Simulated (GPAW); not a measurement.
Planning a run of GPAW 26.7.0 on PbS (Galena). The input:

```python
import json
import numpy as np
from gpaw.mpi import world
from gpaw.response.g0w0 import G0W0

gw = G0W0('full.gpw',
    filename='gw',
    kpts=[0, 15],
    bands=(8, 12),
    ecut=175,
    nbands=274,
    integrate_gamma='WS',
    ppa=True)
gw.calculate()
res = {mode: {k: v for k, v in r.items() if k != 'sigma_eskwn'}
       for mode, r in gw.all_results.items()}

if world.rank == 0:
    with open('result.json', 'w') as f:
        json.dump(res, f, default=lambda x: x.tolist())
```

The database entry behind the starting cell differs from later determinations by our own check (about 0.1 % short), so it need not match the best structure at ambient conditions.

```sh
mpirun -n 8 gpaw python run.py
```

The stored states that it reads are on a 6×6×6 mesh. Symmetry: Fm-3m, No. 225, cubic system. The conventional cell has a = 5.931 Å, b = 5.931 Å, c = 5.931 Å, α = 90.00°, β = 90.00°, γ = 90.00°. Pb has 6 S at 2.97 Å nearest. Nearest to S lie 6 Pb at 2.97 Å. Farther neighbours and most contacts between anions are not listed.

Question: Estimate wall time and host memory on 8 MPI ranks of Intel Xeon Platinum 8488C (Sapphire Rapids), shared host.

It took 5 min; on shared hardware allow 2.5 min to 10 min. Peak host memory was 2.6 GiB.

The screening grows as filled bands × empty bands × pairs of k points, times the square of the screening basis for the matrix.

[Paths, hosts, dates, memory and timing lines, banners, echoed tables and standing remarks are left out of the program output.]

[Logs are printed without paths, hosts, clocks, repeated set-up lines and the standing remarks that a program may print on its own settings, such as how far it seeks lower states.]

[Runs of the session that timed out or met a known fault of the program may be left out.]

[Hosts, paths, dates, database ids (printed as entryN), source tags and the programs' standing remarks are cut or masked in the printed files.]
